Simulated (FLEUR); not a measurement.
# LiVS2: a list in the functional, part 2 of 2

How far do the magnetic results of LiVS2 hang on the functional?

FLEUR MaX-R8.1; several functionals; all-electron FLAPW, Dirac cores, scalar-relativistic bands.

So far, largest spin moment in the muffin-tin sphere (μB): step 3 (rung 2 (PBE), start ferro +, PBE LAPW, FLEUR) 1.69; step 4 (PBEsol LAPW) 1.47.

### 5. Set 4 (revPBE), start ferro +

Level of this step: revPBE; all-electron FLAPW, Dirac cores, scalar-relativistic bands (FLEUR).

Input file inp.xml:

```
<?xml version="1.0" encoding="UTF-8" standalone="no"?>
<fleurInput fleurInputVersion="0.39">
   <comment>
      LiVS2
   </comment>
   <calculationSetup>
      <cutoffs Kmax="4.24" Gmax="12.7" GmaxXC="12.7" numbands="0"/>
      <scfLoop itmax="90" minDistance="0.00002" maxIterBroyd="15" imix="Anderson" alpha="0.05" precondParam="0.0" spinf="2.0" sdNocoIR="T"/>
      <coreElectrons ctail="T" frcor="F" kcrel="0" coretail_lmax="0"/>
      <xcFunctional name="rpbe" relativisticCorrections="F"/>
      <magnetism jspins="2"/>
      <soc l_soc="F" theta="0.0" phi="0.0" spav="F"/>
      <expertModes spex="0" secvar="F"/>
      <geometryOptimization l_f="F" forcealpha="1.0" forcemix="BFGS" epsdisp="0.00001" epsforce="0.00001"/>
      <ldaU l_linMix="F" mixParam="0.05" spinf="1.0"/>
   </calculationSetup>
   <cell>
      <bzIntegration valenceElectrons="26.0" mode="hist" fermiSmearingEnergy="0.00183747">
         <kPointListSelection listName="default-1"/>
         <xi:include xmlns:xi="http://www.w3.org/2001/XInclude" href="kpts.xml"> </xi:include>
      </bzIntegration>
      <xi:include xmlns:xi="http://www.w3.org/2001/XInclude" href="sym.xml"> </xi:include>
      <bulkLattice scale="1.0">
         <bravaisMatrix>
            <row-1>    6.3878412189664822     0.0000000000000000     0.0000000000000000</row-1>
            <row-2>   -3.1939206094926900     5.5320327709778985     0.0000000000000000</row-2>
            <row-3>    0.0000000000000000     0.0000000000000000    11.5993279254072590</row-3>
         </bravaisMatrix>
      </bulkLattice>
   </cell>
   <atomSpecies>
      <species name="Lithium (Li)" element="Li" atomicNumber="3">
         <mtSphere radius="2.8" gridPoints="925" logIncrement="0.011"/>
         <atomicCutoffs lmax="10" lnonsphr="8"/>
         <electronConfig flipSpins="F">
            <coreConfig>(1s1/2)</coreConfig>
            <valenceConfig>(2s1/2)</valenceConfig>
            <stateOccupation state="(2s1/2)" spinUp="0.500000" spinDown="0.500000"/>
         </electronConfig>
         <energyParameters s="2" p="2" d="3" f="4"/>
      </species>
      <species name="Vanadium (2.002" element="V" atomicNumber="23">
         <mtSphere radius="2.71" gridPoints="895" logIncrement="0.014"/>
         <atomicCutoffs lmax="10" lnonsphr="8"/>
         <electronConfig flipSpins="F">
            <coreConfig>(1s1/2) (2s1/2) (2p1/2) (2p3/2)</coreConfig>
            <valenceConfig>(3s1/2) (3p1/2) (3p3/2) (4s1/2) (3d3/2) (3d5/2)</valenceConfig>
            <stateOccupation state="(3d3/2)" spinUp="0.701" spinDown="0.499"/>
            <stateOccupation state="(3d5/2)" spinUp="1.8" spinDown="0.0"/>
         </electronConfig>
         <energyParameters s="4" p="4" d="3" f="4"/>
         <lo type="SCLO" l="0" n="3" eDeriv="0"/>
         <lo type="SCLO" l="1" n="3" eDeriv="0"/>
      </species>
      <species name="Sulfur (S)" element="S" atomicNumber="16">
         <mtSphere radius="1.77" gridPoints="585" logIncrement="0.02"/>
         <atomicCutoffs lmax="6" lnonsphr="4"/>
         <electronConfig flipSpins="F">
            <coreConfig>(1s1/2) (2s1/2) (2p1/2) (2p3/2)</coreConfig>
            <valenceConfig>(3s1/2) (3p1/2) (3p3/2)</valenceConfig>
            <stateOccupation state="(3p1/2)" spinUp="0.666667" spinDown="0.666667"/>
            <stateOccupation state="(3p3/2)" spinUp="1.333333" spinDown="1.333333"/>
         </electronConfig>
         <energyParameters s="3" p="3" d="3" f="4"/>
      </species>
   </atomSpecies>
   <atomGroups>
      <atomGroup species="Lithium (Li)">
         <relPos label="                   1">.0000000000 .0000000000 1.000/2.000</relPos>
         <force calculate="T" relaxXYZ="TTT"/>
      </atomGroup>
      <atomGroup species="Vanadium (2.002">
         <relPos label="                   2">.0000000000 .0000000000 .0000000000</relPos>
         <force calculate="T" relaxXYZ="TTT"/>
      </atomGroup>
      <atomGroup species="Sulfur (S)">
         <relPos label="                   3">1.000/3.000 -1.000/3.000 .2350000000</relPos>
         <relPos label="                   4">-1.000/3.000 1.000/3.000 -.2350000000</relPos>
         <force calculate="T" relaxXYZ="TTT"/>
      </atomGroup>
   </atomGroups>
   <output dos="F" band="F" slice="F">
      <bandDOS minEnergy="-.5*Htr" maxEnergy="0.5*Htr" sigma="0.015" storeEVData="T"/>
      <plotting iplot="0" polar="F">
         <plot TwoD="T" vec1="  1.0  0.0  0.0" vec2="  0.0  1.0  0.0" vec3="  0.0  0.0  1.0" zero="  0.0  0.0  0.0" file="plot"/>
      </plotting>
      <moessbauerParams electricFieldGradient="F" isomerShift="F" coreHyperfine="F" valenceHyperfine="F"/>
   </output>
</fleurInput>
```

Input file crystal.txt:

```
LiVS2
&input film=F cartesian=F /
3.38029999999  0.00000000000  0.00000000000
-1.69015000000  2.92742567241  0.00000000000
0.00000000000  0.00000000000  6.13810000000
1.8897261246
1.0 1.0 1.0

4
3 0.00000000000  0.00000000000  0.50000000000
23 0.00000000000  0.00000000000  0.00000000000 : 2.002
16 0.33333333333  0.66666666667  0.23500000000
16 0.66666666667  0.33333333333  0.76500000000

&kpt div1=8 div2=8 div3=4 gamma=T /
```

Command:

```sh
> OMP_NUM_THREADS=1 inpgen -f crystal.txt > inpgen.log  # inp.xml is then edited as shown
> OMP_NUM_THREADS=1 mpirun -n 4 fleur_MPI > fleur.log
```

The program printed:

```text
[banner, memory and clock lines left out]
Welcome to FLEUR        (www.flapw.de)
      MaX-Release 8.1          (www.max-centre.eu)

 ========== k-point set info ==========
 Selected k-point list: default-1
 k-point list type: mesh
 0 x 0 x 0
 Number of k points: 36

 [... set-up left out ...]
 Iteration:     1   Distance:      10.64948111 me/bohr^3
Nuclear radius smaller than smallest radial mesh point for atom type 1 -- skipping its core isomer shift
 Iteration:     2   Distance:       9.27717682 me/bohr^3
[...]
<sumOfEigenvalues value="    -1000.7324449282">
               <coreElectrons value="-991.2091463361"/>
               <valenceElectrons value="-9.5232985920"/>
            </sumOfEigenvalues>
         [... left out ...]
            <freeEnergy value="-1755.7144136656"/>
            <extrapolationTo0K value="-1755.7138196834"/>
         </totalEnergy>
         <densityConvergence units="me/bohr^3">
            <chargeDensity spin="1" distance="0.0000108770"/>
            <chargeDensity spin="2" distance="0.0000046829"/>
            <overallChargeDensity distance="0.0000090845"/>
            <spinDensity distance="0.0000140695"/>
         </densityConvergence>
      </iteration>
```

Elapsed: 41 s, on 4 MPI ranks of Intel Xeon 6975P-C (Granite Rapids), shared host; peak memory 0.36 GiB.

This step gave:

```yaml
free_energy: -47775.4230 eV
program_s_band_gap_on_this_mesh_in_a_metal_only_a_level_spacing: 0.001466 eV
magnetization: 1.871 μB
final_state: ferromagnetic
largest_moment: 1.769 μB
```

The largest moment moves by +0.30 μB from set 3, at 0.93 times its CPU time.

### 6. Set 5 (Wu-Cohen GGA), start ferro +

inp.xml: that of step 5 with these lines changed.

```diff
@@ -9,3 +9,3 @@
       <coreElectrons ctail="T" frcor="F" kcrel="0" coretail_lmax="0"/>
-      <xcFunctional name="rpbe" relativisticCorrections="F"/>
+      <xcFunctional name="wc" relativisticCorrections="F"/>
       <magnetism jspins="2"/>
```

crystal.txt is that of step 5.

The program printed:

```text
[banner, memory and clock lines left out]
Welcome to FLEUR        (www.flapw.de)
      MaX-Release 8.1          (www.max-centre.eu)

 ========== k-point set info ==========
 Selected k-point list: default-1
 k-point list type: mesh
 0 x 0 x 0
 Number of k points: 36

 [... set-up left out ...]
 Iteration:     1   Distance:      10.26151370 me/bohr^3
Nuclear radius smaller than smallest radial mesh point for atom type 1 -- skipping its core isomer shift
 Iteration:     2   Distance:       8.96023866 me/bohr^3
[...]
<sumOfEigenvalues value="    -1000.5820365138">
               <coreElectrons value="-990.9206102396"/>
               <valenceElectrons value="-9.6614262742"/>
            </sumOfEigenvalues>
         [... left out ...]
            <freeEnergy value="-1754.5075385138"/>
            <extrapolationTo0K value="-1754.5069061717"/>
         </totalEnergy>
         <densityConvergence units="me/bohr^3">
            <chargeDensity spin="1" distance="0.0000033210"/>
            <chargeDensity spin="2" distance="0.0000036268"/>
            <overallChargeDensity distance="0.0000066092"/>
            <spinDensity distance="0.0000021644"/>
         </densityConvergence>
      </iteration>
```

Elapsed: 42 s, on 4 MPI ranks; peak memory 0.35 GiB.

Numbers from this step:

```
free energy                                                       : -47742.5823 eV
program's band gap on this mesh (in a metal only a level spacing) : 0.009500 eV
magnetization                                                     : 1.688 μB
final state                                                       : ferromagnetic
largest moment                                                    : 1.580 μB
```

The largest moment moves by -0.19 μB from set 4, at 1.0 times its CPU time.

### 7. Set 6 (PW91), start ferro +

inp.xml: that of step 6 with these lines changed.

```diff
@@ -9,3 +9,3 @@
       <coreElectrons ctail="T" frcor="F" kcrel="0" coretail_lmax="0"/>
-      <xcFunctional name="wc" relativisticCorrections="F"/>
+      <xcFunctional name="pw91" relativisticCorrections="F"/>
       <magnetism jspins="2"/>
```

crystal.txt is that of step 6.

The program printed:

```text
[banner, memory and clock lines left out]
Welcome to FLEUR        (www.flapw.de)
      MaX-Release 8.1          (www.max-centre.eu)

 ========== k-point set info ==========
 Selected k-point list: default-1
 k-point list type: mesh
 0 x 0 x 0
 Number of k points: 36

 [... set-up left out ...]
 Iteration:     1   Distance:      10.52903688 me/bohr^3
Nuclear radius smaller than smallest radial mesh point for atom type 1 -- skipping its core isomer shift
 Iteration:     2   Distance:       9.19356642 me/bohr^3
[...]
<sumOfEigenvalues value="    -1001.2054713494">
               <coreElectrons value="-991.5873468925"/>
               <valenceElectrons value="-9.6181244570"/>
            </sumOfEigenvalues>
         [... left out ...]
            <freeEnergy value="-1756.0173877754"/>
            <extrapolationTo0K value="-1756.0167900039"/>
         </totalEnergy>
         <densityConvergence units="me/bohr^3">
            <chargeDensity spin="1" distance="0.0000066897"/>
            <chargeDensity spin="2" distance="0.0000054918"/>
            <overallChargeDensity distance="0.0000057835"/>
            <spinDensity distance="0.0000107877"/>
         </densityConvergence>
      </iteration>
```

Wall time 38 s (4 MPI ranks); peak memory 0.36 GiB; 2.5 min of CPU time.

Numbers from this step:

```
free energy                                                       : -47783.6674 eV
program's band gap on this mesh (in a metal only a level spacing) : 0.002082 eV
magnetization                                                     : 1.814 μB
final state                                                       : ferromagnetic
largest moment                                                    : 1.706 μB
```

The largest moment moves by +0.13 μB from set 5, at 0.90 times its CPU time.

### 8. Side by side

List, by row:

```
set    functional  state from the first start  moment, first (μB)  CPU time (s), all starts
   1     LDA (VWN)                non-magnetic                   0                     320.7
   2           PBE               ferromagnetic               1.692                     155.4
   3        PBEsol               ferromagnetic               1.474                     176.6
   4        revPBE               ferromagnetic               1.769                     164.3
   5  Wu-Cohen GGA               ferromagnetic                1.58                     166.8
   6          PW91               ferromagnetic               1.706                     150.2
```

### 9. What came out

| Property | Result |
| --- | --- |
| range of the moment in the table, first start | 0 to 1.77 μB |
| range of CPU time | 2.5 min to 5.3 min |

For the first start the functionals give moments from 0 to 1.77 μB, so the choice is one of physics, not of convergence; all use the same cell, so differences in their own lattice constants don't enter. Only the parallel order fits this cell, so the list says nothing of other orders. The end states change along the list, as the table shows.

[Logs and program files are shortened in this print: banners, set-up blocks, solver, clock and traceback lines can be left out without a mark of their own.]

[Logs are printed without paths, hosts, clocks, repeated set-up lines and the standing remarks that a program may print on its own settings, such as how far it seeks lower states.]

[Hosts, paths, dates, database ids (printed as entryN), source tags and the programs' standing remarks are cut or masked in the printed files.]

[Where a cell is said to come from a database of computed structures, the database is the Materials Project.]
